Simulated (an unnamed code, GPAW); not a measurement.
# Accuracy in the optics of MgBr2 (model structure), part 2 of 2

Aim: to see which settings the spectrum of MgBr2 (model structure) depends on. The cell was made here by substitution or stacking, whether or not such a phase is known. The cell is first relaxed with the unnamed code.

GPAW 26.7.0; DFT, RPBE, plane-wave PAW (GPAW data sets), scalar-relativistic, RPA, optical limit.

So far. Step 3 (Ground state): There is a gap, 4.79 eV on this mesh (points off the mesh can give less), so no carriers' term is needed. Step 6 (Fewer bands): The static polarisability goes from 1.05 to 1.02 Å.

## Step 7: Scissors of 0.5 eV (continued)

The absorbance of the free sheet has structure finer than the step of the table below, so its rows give means over 0.5 eV, whole bins alone (the curve runs from 0 to 15.0 eV). Peaks (eV: height): base run 7.38: 11.7, 10.10: 11.6, 13.08: 7.18; scissors of 0.5 eV 7.85: 12.3, 10.59: 12.2, 13.60: 7.48.

The runs together. Absorbance of the free sheet against photon energy; means over each step:

| photon energy (eV) | base run (%) | scissors of 0.5 eV (%) |
| --- | --- | --- |
| 0.5 | 5.5e-4 | 4.5e-4 |
| 1.0 | 0.00214 | 0.00175 |
| 1.5 | 0.00504 | 0.00407 |
| 2.0 | 0.00969 | 0.00770 |
| 2.5 | 0.0170 | 0.0132 |
| 3.0 | 0.0286 | 0.0215 |
| 3.5 | 0.0492 | 0.0346 |
| 4.0 | 0.0940 | 0.0574 |
| 4.5 | 0.332 | 0.107 |
| 5.0 | 1.85 | 0.373 |
| 5.5 | 2.25 | 2.03 |
| 6.0 | 2.84 | 2.46 |
| 6.5 | 5.86 | 3.07 |
| 7.0 | 9.70 | 6.28 |
| 7.5 | 10.4 | 10.3 |
| 8.0 | 7.96 | 11.0 |
| 8.5 | 7.73 | 8.43 |
| 9.0 | 8.25 | 8.17 |
| 9.5 | 8.16 | 8.68 |
| 10.0 | 11.0 | 8.57 |
| 10.5 | 10.5 | 11.5 |
| 11.0 | 7.38 | 11.0 |
| 11.5 | 7.01 | 7.73 |
| 12.0 | 6.00 | 7.33 |
| 12.5 | 5.03 | 6.27 |
| 13.0 | 6.74 | 5.25 |
| 13.5 | 6.00 | 7.01 |
| 14.0 | 4.30 | 6.27 |
| 14.5 | 3.73 | 4.49 |

The static polarisability goes from 1.05 to 0.992 Å and the strongest peak goes from 7.36 to 7.86 eV.

## Step 8: Tetrahedron sum

Another way to do the sum over the zone.

The input, df.py:

```python
from gpaw.response.df import DielectricFunction

df = DielectricFunction('full.gpw', frequencies={'type': 'nonlinear', 'domega0': 0.03, 'omega2': 8},
                        ecut=50,
                        eta=0.1,
                        nbands=53,
                        truncation='2D',
                        integrationmode='tetrahedron integration',
                        txt='df.txt')
for direction in ['x']:
    df.get_polarizability(xc='RPA', direction=direction, filename=f'df_{direction}.csv')
```

The run is started by

```sh
> OMP_NUM_THREADS=1 python df.py
```

Numbers of over 12 decimals in the logs are rounded to 6 here.

The program printed:

```text
Using integrator: TetrahedronIntegrator
NonLinearFrequencyDescriptor(from 0.000 to 97.120 eV, 538 points)
Nonperiodic BCs:  [False False  True]
Using integrator: TetrahedronIntegrator
NonLinearFrequencyDescriptor(from 0.000 to 97.120 eV, 538 points)
Nonperiodic BCs:  [False False  True]

Calculating chi0 body with:
    Ground state adapter containing:
    Number of spins: 1
    Number of kpoints: 324
    Number of irreducible kpoints: 91
    Number of completely occupied states: 12
    Number of partially occupied states: 12

    Linear response parametrization:
[...]
91 groups of equivalent kpoints. 71.913580% reduction.

Calculating chi0 optical extensions with:
    Ground state adapter containing:
    Number of spins: 1
    Number of kpoints: 324
    Number of irreducible kpoints: 91
    Number of completely occupied states: 12
    Number of partially occupied states: 12

    Linear response parametrization:
    Number of frequency points: 538
    Planewave cutoff: 50.0
    Number of bands: 53
    Number of planewaves: 203
    Broadening (eta): 0.1
Integrating chi0 head and wings.

Symmetries of q_c:
    Direct symmetries (Uq -> q): 2
    Indirect symmetries (TUq -> q): 2
In total 4 allowed symmetries.

91 groups of equivalent kpoints. 71.913580% reduction.
```

Numbers from this step:

```
static polarisability along x : 0.9994 Å
strongest absorbance peak     : 10.41 eV
peak absorbance               : 11.03 %
```

The tetrahedron sum gives smoother curves; where it departs from the point sum, at least one of the two isn't converged on this mesh.

The absorbance of the free sheet has structure finer than the step of the table below, so its rows give means over 0.5 eV, whole bins alone (the curve runs from 0 to 15.0 eV). Peaks (eV: height): base run 7.38: 11.7, 10.10: 11.6, 13.08: 7.18; tetrahedron sum 7.38: 10.0, 10.45: 11.0, 13.17: 6.96.

The runs together. Absorbance of the free sheet against photon energy; means over each step:

| photon energy (eV) | base run (%) | tetrahedron sum (%) |
| --- | --- | --- |
| 0.5 | 5.5e-4 | 5.1e-4 |
| 1.0 | 0.00214 | 0.00200 |
| 1.5 | 0.00504 | 0.00470 |
| 2.0 | 0.00969 | 0.00902 |
| 2.5 | 0.0170 | 0.0158 |
| 3.0 | 0.0286 | 0.0265 |
| 3.5 | 0.0492 | 0.0452 |
| 4.0 | 0.0940 | 0.0842 |
| 4.5 | 0.332 | 0.242 |
| 5.0 | 1.85 | 1.67 |
| 5.5 | 2.25 | 2.49 |
| 6.0 | 2.84 | 2.82 |
| 6.5 | 5.86 | 4.74 |
| 7.0 | 9.70 | 8.33 |
| 7.5 | 10.4 | 9.46 |
| 8.0 | 7.96 | 7.91 |
| 8.5 | 7.73 | 8.04 |
| 9.0 | 8.25 | 7.95 |
| 9.5 | 8.16 | 8.28 |
| 10.0 | 11.0 | 10.6 |
| 10.5 | 10.5 | 10.3 |
| 11.0 | 7.38 | 7.66 |
| 11.5 | 7.01 | 6.91 |
| 12.0 | 6.00 | 5.98 |
| 12.5 | 5.03 | 5.16 |
| 13.0 | 6.74 | 6.74 |
| 13.5 | 6.00 | 6.36 |
| 14.0 | 4.30 | 4.38 |
| 14.5 | 3.73 | 3.59 |

The static polarisability goes from 1.05 to 0.999 Å and the strongest peak, at 7.36 eV before, now lies at 10.4 eV (another peak of like height takes the lead).

## Step 9: Runs side by side

Results by setting:

| no. | run | static polarisability along x (Å) |
| --- | --- | --- |
| 1 | dielectric function, RPA | 1.046 |
| 2 | fewer bands | 1.019 |
| 3 | scissors of 0.5 eV | 0.9923 |
| 4 | tetrahedron sum | 0.9994 |

## Step 10: Results

* static polarisability along x: 1.05 Å
* strongest absorbance peak: 7.36 eV
* peak absorbance: 11.7 %

**Reading.** The static polarisability moves most in “scissors of 0.5 eV” (-5 %), “tetrahedron sum” (-4 %) and “fewer bands” (-3 %). In the base run the highest peak of the absorbance is 11.7 % of normally incident light, at 7.36 eV (E ∥ x, up to 15 eV). Across the runs of step 9 the static polarisability along x runs from 0.992 Å (scissors of 0.5 eV) to 1.05 Å (dielectric function, RPA). Excitons and phonon-assisted transitions are missing; RPBE gaps are as a rule too small, which pulls the onset down and the polarisability up. The sum runs over mesh points, so small or evenly spaced maxima can still be ripples of the mesh. GPAW gives the polarisability directly, with the Coulomb interaction cut off across the sheet.

[Machine, clock and banner lines and Python warnings are left out of the logs.]

[Logs are printed without paths, hosts, clocks, repeated set-up lines and the standing remarks that a program may print on its own settings, such as how far it seeks lower states.]

[Hosts, paths, dates, database ids (printed as entryN), source tags and the programs' standing remarks are cut or masked in the printed files.]
